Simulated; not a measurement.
# What other settings do to the phonons of H3ClO (R3m)

Which inputs matter for the phonons of H3ClO (R3m), and which break the run?

Main program and level: unnamed code; DFT PBEsol, scalar-relativistic, plane waves, norm-conserving pseudopotentials.

### Step 1. The structure

Symmetry: R3m, No. 160, trigonal system. Conventional cell: a = 4.738 Å, b = 4.738 Å, c = 9.769 Å, α = 90.00°, β = 90.00°, γ = 120.00°. H has 1 O at 1.03 Å nearest. Nearest to Cl lie 3 H at 1.89 Å. Nearest to O lie 3 H at 1.03 Å. Farther neighbours and most contacts between anions are not listed.

### Step 2. Zone-centre response

The cell comes from relaxations at this level that are not shown. The zone centre is the only wavevector solved here; it holds the modes that light can see, as far as symmetry allows. The response to a homogeneous field gives the Born charges and the dielectric tensor, and its change with displacement the Raman tensors.

input.yaml

```yaml
crystal:
  lattice:
    - [2.3689247908, 1.3676993657, 3.2563687829]
    - [-2.3689247908, 1.3676993657, 3.2563687829]
    - [0.0, -2.7353987313, 3.256368783]
  atoms:
    - { symbol: H, position: [0.6505341177, 0.29595059, 0.29595059] }
    - { symbol: H, position: [0.29595059, 0.6505341177, 0.29595059] }
    - { symbol: H, position: [0.29595059, 0.29595059, 0.6505341177] }
    - { symbol: Cl, position: [0.0121073792, 0.0121073792, 0.0121073792] }
    - { symbol: O, position: [0.4494583231, 0.4494583231, 0.4494583231] }
kpoints:
  mp_grid: { grid: [6, 6, 6] }
hamiltonian:
  xc: pbesol
  pseudopotentials: { kind: nc }
scf:
  occupations: { method: fixed }
output:
  eigenvalues: true
phonons:
  method: dfpt
  dielectric: true
  rigid_motions: translations
  raman: true
```

Launch:

```console
$ dft run input.yaml --threads 4 --pin off --max-ram 7168MiB --backend cpu --events-out ev --progress --plain --runs-dir out
```

Numbers of over 12 decimals in the logs are rounded to 6 here.

The log of the run:

```text
Engine: dft, aarch64-unknown-linux-gnu
Pseudopotentials: kind: nc
Pseudopotential: H, nc, valence charge 1, recommended cutoff 979.609905 eV (normal), H.nc.paw (PseudoDojo's, or run here from an input of PseudoDojo's: the run reads no file of this project's for it)
Pseudopotential: Cl, nc, valence charge 7, recommended cutoff 789.130201 eV (normal), Cl.nc.paw (PseudoDojo's, or run here from an input of PseudoDojo's: the run reads no file of this project's for it)
Pseudopotential: O, nc, valence charge 6, recommended cutoff 1142.878222 eV (normal), O.nc.paw (PseudoDojo's, or run here from an input of PseudoDojo's: the run reads no file of this project's for it)
Functional definition: PBEsol
  exchange = pbesol_x
  correlation = pbesol_c
Crystal: 5 atoms, lattice volume = 63.303 Å³
Basis set: ecut = 1142.878222 eV, 5555 PW (Γ), exchange–correlation on 96×96×96 points (8 copies of the dense FFT grid, shifted against one another)
Bands: 13, of which v1, the nominal top of the filled ones, is band 8 counted from 1 (7 counted from 0)
Symmetry: 6 space group operations
k-points: 112 of 216 (irreducible under 1 space group operation, time reversal used)
Non-local potential: H, projectors of the file, l = 0: 2, l = 1: 1
Non-local potential: Cl, projectors of the file, l = 0: 2, l = 1: 2, l = 2: 2
Non-local potential: O, projectors of the file, l = 0: 2, l = 1: 2, l = 2: 1
Initial density: superposition of atomic densities (chi_scale 0.1, normalization cell, long waves kept (reshape's long-wave potential 0.03 eV rms))
Initial wavefunctions: pseudopotential atomic-orbital guess
Functional: x = pbesol(κ = 0.804, μ = 0.123457), c = pbesol(β = 0.046)
SCF iter   1: F=—  HF=-943.869742 eV  |F-HF|=—  |Δ(HF+E_count)|=         —  Δρ=7.17e-2  dr2=2.46e0  ethr=3.10e-3  ⟨swp⟩=5.1  Hψ=8611  notcnv=0  defer=230
preconditioner: auto → none  [insulator: Δε(μ)=5.843 eV  Ē_g=14.922 eV  n_scr=14 (ndim 8)  ℏωp=17.5 eV  f_vac=0.049  ε∞_Penn≈2.4]
SCF iter   2: F=—  HF=-943.231476 eV  |F-HF|=—  |Δ(HF+E_count)|=   6.38e-1  Δρ=3.53e-2  dr2=3.26e-1  ethr=3.10e-3  ⟨swp⟩=3.0  Hψ=4013  notcnv=0  defer=221
SCF iter   3: F=—  HF=-943.175542 eV  |F-HF|=—  |Δ(HF+E_count)|=   5.59e-2  Δρ=1.40e-2  dr2=5.45e-2  ethr=2.04e-3  ⟨swp⟩=3.9  Hψ=3329  notcnv=0  defer=328
SCF iter   4: F=—  HF=-943.175056 eV  |F-HF|=—  |Δ(HF+E_count)|=   4.87e-4  Δρ=5.31e-3  dr2=1.05e-2  ethr=3.41e-4  ⟨swp⟩=3.9  Hψ=2420  notcnv=0  defer=334
SCF iter   5: F=—  HF=-943.174231 eV  |F-HF|=—  |Δ(HF+E_count)|=   8.25e-4  Δρ=7.68e-4  dr2=2.59e-4  ethr=6.59e-5  ⟨swp⟩=3.0  Hψ=3328  notcnv=0  defer=333
SCF iter   6: F=—  HF=-943.174298 eV  |F-HF|=—  |Δ(HF+E_count)|=   6.71e-5  Δρ=1.17e-4  dr2=4.64e-6  ethr=1.62e-6  ⟨swp⟩=3.0  Hψ=2467  notcnv=0  defer=333
SCF iter   7: F=—  HF=-943.174300 eV  |F-HF|=—  |Δ(HF+E_count)|=   1.91e-6  Δρ=2.52e-5  dr2=2.09e-7  ethr=2.90e-8  ⟨swp⟩=3.0  Hψ=2326  notcnv=0  defer=157
SCF iter   8: F=—  HF=-943.174362 eV  |F-HF|=—  |Δ(HF+E_count)|=   6.25e-5  Δρ=5.53e-6  dr2=1.81e-8  ethr=1.31e-9  ⟨swp⟩=3.0  Hψ=2354  notcnv=0  defer=113
SCF iter   9: F=—  HF=-943.174362 eV  |F-HF|=—  |Δ(HF+E_count)|=   2.59e-9  Δρ=5.87e-7  dr2=1.23e-10  ethr=1.13e-10  ⟨swp⟩=3.0  Hψ=2429  notcnv=0  defer=113
SCF iter  10: F=-943.174362 eV  HF=-943.174362 eV  |F-HF|=5.68e-13  |Δ(HF+E_count)|=  6.73e-11  Δρ=5.70e-8  dr2=1.90e-12  ethr=1.00e-12  ⟨swp⟩=17.0  Hψ=12315  notcnv=0
SCF 1 converged in 10 iterations: F = -943.174362 eV  dr2 = 1.90e-12
NSCF: frozen V_eff on 6 k-points
DFPT response loops at Γ: preconditioner auto → none (the input reference at scf.mixing.eps_inf says where Resta's filter doesn't serve); β = 0.50; Broyden in place of MSR1
── the response to a field inside a basis, on 6×6×6 k-points: an SCF that follows is theirs, and a resumed run solves both again ──
Bands: 9, of which v1, the nominal top of the filled ones, is band 8 counted from 1 (7 counted from 0)
k-points: 28 of 216 (time reversal used)
Initial density: handed on by an earlier stage of this run
Initial wavefunctions: pseudopotential atomic-orbital guess (no wavefunctions were taken with the density)
Eigensolver: Dense (28 Hₖ)
SCF iter   1: F=—  HF=-943.172440 eV  |F-HF|=—  |Δ(HF+E_count)|=         —  Δρ=5.91e-5  dr2=2.00e-7  ethr=1.00e-1
preconditioner: auto → none  [insulator: Δε(μ)=5.744 eV  Ē_g=12.306 eV  n_scr=14 (ndim 8)  ℏωp=17.5 eV  f_vac=0.137  ε∞_Penn≈3.0]
SCF iter   2: F=—  HF=-943.172441 eV  |F-HF|=—  |Δ(HF+E_count)|=   8.18e-7  Δρ=2.99e-5  dr2=5.01e-8  ethr=1.25e-9
SCF iter   3: F=—  HF=-943.172441 eV  |F-HF|=—  |Δ(HF+E_count)|=   2.88e-7  Δρ=6.57e-6  dr2=1.98e-8  ethr=3.13e-10
SCF iter   4: F=-943.172441 eV  HF=-943.172441 eV  |F-HF|=2.27e-12  |Δ(HF+E_count)|=   4.28e-9  Δρ=4.20e-7  dr2=7.70e-11  ethr=1.24e-10
SCF 1 converged in 4 iterations: F = -943.172441 eV  dr2 = 7.70e-11
DFPT response loops at Γ: mixed as the last ones told, above
DFPT response loops at Γ: mixed as the last ones told, above
DFPT response loops at Γ: mixed as the last ones told, above
SCF converged after 10 iterations
Free energy (F): -943.174362 eV
Harris-Foulkes:  -943.174362 eV  (|F-HF|=5.68e-13)
Internal energy: -943.174362 eV  (E = F + TS)
E sigma→0 (E₀):  -943.174362 eV
Fermi energy:    -1.437909 eV
--- Per-component energies (eV) ---
  E_band       = -127.092615
  E_kinetic    = 498.434126
  E_local      = -953.398578  (includes V_loc(G=0)·N_el)
  E_nonlocal   = -18.721594
  E_hartree    = 308.047005
  E_xc         = -260.940463
  E_vxc        = -269.500586  (∫ρ·V_xc dr)
  E_ewald      = -516.594859
  E_smearing   = -0.000000  (= −TS)
  E_closure    = -0.000000  (closes the sum)
  Σ components = -943.174362   (vs F -943.174362, Δ=0.00e0)
--- Band table (eV; the first three rows and the last of 112) ---
  k-point 0: bands = [... 4 lower, -4.1242, -1.8531, -1.8531, -1.4379, 4.0874, 8.4281, 8.4281, 9.1259, ... 1 higher]
  k-point 1: bands = [... 4 lower, -4.1709, -2.1010, -1.8615, -1.4740, 4.6735, 8.1540, 8.4031, 9.2342, ... 1 higher]
  k-point 2: bands = [... 4 lower, -4.2826, -2.5497, -1.8797, -1.4990, 5.9267, 7.8734, 8.6844, 9.0030, ... 1 higher]
  k-point 111: bands = [... 4 lower, -4.3935, -2.3691, -2.2151, -2.2151, 6.3810, 8.8738, 8.8738, 9.1282, ... 1 higher]
--- Phonons (Γ-DFPT): 6 representative perturbations + reference, on 112 of 216 k-points (Σ response iterations 21) ---
  k mesh reduced under 1 symmetry operation, with k and −k counted as one. Each operation leaves every solved perturbation unchanged. A smaller set is not considered because the run solves the response to a homogeneous field
  ASR residual: 6.045e-5 → 0.000e0 eV/Å²; symmetrization residual: 8.545e-7 eV/Å²
  ASR residual per site (eV/Å²): 1.31e-5 1.31e-5 1.62e-5 6.05e-5 2.40e-5
  Γ frequencies (cm⁻¹): 0.00 0.00 0.00 196.19 275.40 275.40 611.21 656.98 656.98 1073.83 1596.00 1596.00 2521.24 2521.24 2832.32
  ε∞ (high-frequency dielectric tensor):
        2.473956     0.000000     0.000000
        0.000000     2.473956    -0.000000
        0.000000    -0.000000     2.094585
  ε⁰ (static dielectric tensor: ions relaxed, cell fixed):
        5.248274     0.000000    -0.000000
        0.000000     5.248274    -0.000000
       -0.000000    -0.000000     2.749164
  ε⁰ − ε∞ (ionic part):
        2.774319     0.000000    -0.000000
        0.000000     2.774319    -0.000000
       -0.000000    -0.000000     0.654580
  softest optical mode at Γ: 196.19 cm⁻¹; the repairs (sum rule, projections) moved no ω² at Γ by more than (2.83 cm⁻¹)²
  Born effective charges Z* (e; rows j = field, columns β = displacement):
    site 0:
         1.42559    0.73782   -0.40639
         0.73782    0.57364   -0.23463
        -0.30152   -0.17408    0.39534
    site 1:
         1.42559   -0.73782    0.40639
        -0.73782    0.57364   -0.23463
         0.30152   -0.17408    0.39534
    site 2:
         0.14766    0.00000    0.00000
         0.00000    1.85157    0.46926
         0.00000    0.34817    0.39534
    site 3:
        -1.26360    0.00000    0.00000
         0.00000   -1.26360    0.00000
        -0.00000    0.00000   -0.63859
    site 4:
        -1.73524    0.00000    0.00000
         0.00000   -1.73524    0.00000
        -0.00000    0.00000   -0.54744
  Z* charge neutrality: 5.436e-5 e pre-enforcement
  k-mesh period / interband length: 25.5 Å / 1.09 Å = 23.44 at k = (0.0000, 0.0000, 0.0000), direct gap 5.525 eV — 14 or more, which is no proof of convergence
  Raman tensors (in the event stream and the table raman_tensors.tsv): an entry may err by 2.1e-3 Å², one of the second-order susceptibility by 8.9e-4 pm/V (basis, points and sum rule); their sum over the sites missed zero by 1.230e-4 Å² ahead of its enforcement
  optical modes at Γ without the LO–TO term, one row a degenerate level:
      ω (cm⁻¹)  modes    IR ((D/Å)²/amu)  static Raman (Å⁴/amu)  depolarisation
        196.19      1             0.5055                 5.3349           0.070
        275.40      2             9.1280                10.4884           0.750
        611.21      1             0.0000                 0.0000               —
        656.98      2             2.0315                 2.0445           0.750
       1073.83      1             5.2468                 8.2078           0.466
       1596.00      2             0.1901                14.9597           0.750
       2521.24      2           251.4279               977.2673           0.750
       2832.32      1            14.0004               525.4017           0.151
  optical modes at Γ + LO–TO along q̂ = [1.0000, 0.0000, 0.0000]:
      ω (cm⁻¹)  modes    IR ((D/Å)²/amu)  static Raman (Å⁴/amu)  depolarisation
        196.19      1             0.5055                 5.3349           0.070
        275.40      1             4.5640                 5.2442           0.750
        350.62      1             2.6018                 1.6078           0.750
        611.21      1             0.0000                 0.0000               —
        656.98      1             1.0157                 1.0223           0.750
        666.30      1             0.8034                 1.9633           0.750
       1073.83      1             5.2468                 8.2078           0.466
       1596.00      1             0.0950                 7.4798           0.750
       1596.29      1             0.0473                 7.3351           0.750
       2521.24      1           125.7139               488.6336           0.750
       2832.32      1            14.0004               525.4017           0.151
       2843.53      1           127.9363               372.1710           0.750
  optical modes at Γ + LO–TO along q̂ = [0.0000, 1.0000, 0.0000]:
      ω (cm⁻¹)  modes    IR ((D/Å)²/amu)  static Raman (Å⁴/amu)  depolarisation
        196.19      1             0.5055                 5.3349           0.070
        275.40      1             4.5640                 5.2442           0.750
        350.62      1             2.6018                 1.6078           0.750
        611.21      1             0.0000                 0.0000               —
        656.98      1             1.0157                 1.0223           0.750
        666.30      1             0.8034                 1.9633           0.750
       1073.83      1             5.2468                 8.2078           0.466
       1596.00      1             0.0950                 7.4798           0.750
       1596.29      1             0.0473                 7.3351           0.750
       2521.24      1           125.7139               488.6336           0.750
       2832.32      1            14.0004               525.4017           0.151
       2843.53      1           127.9363               372.1710           0.750
  optical modes at Γ + LO–TO along q̂ = [0.0000, 0.0000, 1.0000]:
      ω (cm⁻¹)  modes    IR ((D/Å)²/amu)  static Raman (Å⁴/amu)  depolarisation
        214.14      1             0.4142                 5.3305           0.038
        275.40      2             9.1280                10.4884           0.750
        611.21      1             0.0000                 0.0000               —
        656.98      2             2.0315                 2.0445           0.750
       1111.46      1             4.9763                 4.8124           0.438
       1596.00      2             0.1901                14.9597           0.750
       2521.24      2           251.4279               977.2673           0.750
       2872.32      1            14.3622               520.5628           0.137
```

Wall time 5.5 min (4 threads of Arm Neoverse N1, shared host); peak memory 1.8 GiB; 22 min of CPU time.

Numbers from this step:

```
gap on the k-mesh                                       : 5.525 eV
volume per atom                                         : 12.66 Å³
sum-rule residual before enforcement                    : 6.05e-5 eV/Å²
miss of the charge sum rule                             : 5.44e-5 e
point group                                             : 3m
highest optical mode at the zone centre (no LO-TO term) : 2832 cm⁻¹
lowest optical zone-centre mode                         : 196.2 cm⁻¹
mean high-frequency dielectric constant                 : 2.348
largest Born charge (third of the trace)                : -1.339 e
mean static dielectric constant                         : 4.415
top of the zone-centre spectrum with the field          : 2872 cm⁻¹
```

Without the LO-TO term. Patterns of degenerate modes are one choice out of their space. The modes at Γ (shares of kinetic energy by element, %):

```tsv
mode	frequency (cm⁻¹)	symmetry	H %	Cl %	O %
1	0.0	acoustic	6	65	29
2	0.0	acoustic	6	65	29
3	0.0	acoustic	6	65	29
4	196.2	A1	7	35	59
5	275.4	E	10	35	56
6	275.4	E	10	35	56
7	611.2	A2	100	0	0
8	657.0	E	98	0	2
9	657.0	E	98	0	2
10	1073.8	A1	89	0	11
11	1596.0	E	97	0	3
12	1596.0	E	97	0	3
13	2521.2	E	90	0	10
14	2521.2	E	90	0	10
15	2832.3	A1	99	0	1
```

Displacements in mode 4 (196.2 cm⁻¹), the largest set to 1:
```
H1  -0.06 -0.03  0.78
H2   0.06 -0.03  0.78
H3   0.00  0.07  0.78
Cl4  0.00  0.00 -0.52
O5   0.00  0.00  1.00
```

Displacements in mode 10 (1073.8 cm⁻¹), the largest set to 1:
```
H1   0.29  0.17  1.00
H2  -0.29  0.17  1.00
H3   0.00 -0.34  1.00
Cl4  0.00  0.00 -0.01
O5   0.00  0.00 -0.16
```

Before it was imposed, the acoustic sum rule was missed by 6.0e-5 eV/Å² and the charge sum rule by 5.4e-5 e. Small misses are needed for a sound result but don't prove that mesh and cutoff are converged. The lowest optical mode is real, 196 cm⁻¹.

### Step 3. Test: Raman on, field off

The change under test: Raman on, field off. Against the base run the input also has a cap on SCF iterations.

input.yaml, as its differences from that of step 2:

```diff
@@ -18,2 +18,3 @@
   occupations: { method: fixed }
+  max_iter: 100
 output:
@@ -22,4 +23,3 @@
   method: dfpt
-  dielectric: true
-  rigid_motions: translations
+  dielectric: false
   raman: true
```

The log of the run:

```text
Error: invalid value for `phonons.raman`: set without dielectric: true under method: dfpt — Raman tensors are formed of the response to a field; remove raman, or set dielectric: true
```

The job ended after 0.03 s (4 threads; peak memory 0.031 GiB).

The program refused the input before any cycle.

The program's message: “Error: invalid value for `phonons.raman`: set without dielectric: true under method: dfpt — Raman tensors are formed of the response to a field; remove raman, or set dielectric: true”

The fault put into the input: Raman tensors without the field response.

(Part 1 of 2 ends here.)

[Logs are printed without paths, hosts, clocks, repeated set-up lines and the standing remarks that a program may print on its own settings, such as how far it seeks lower states.]

[Hosts, paths, dates, database ids (printed as entryN), source tags and the programs' standing remarks are cut or masked in the printed files.]
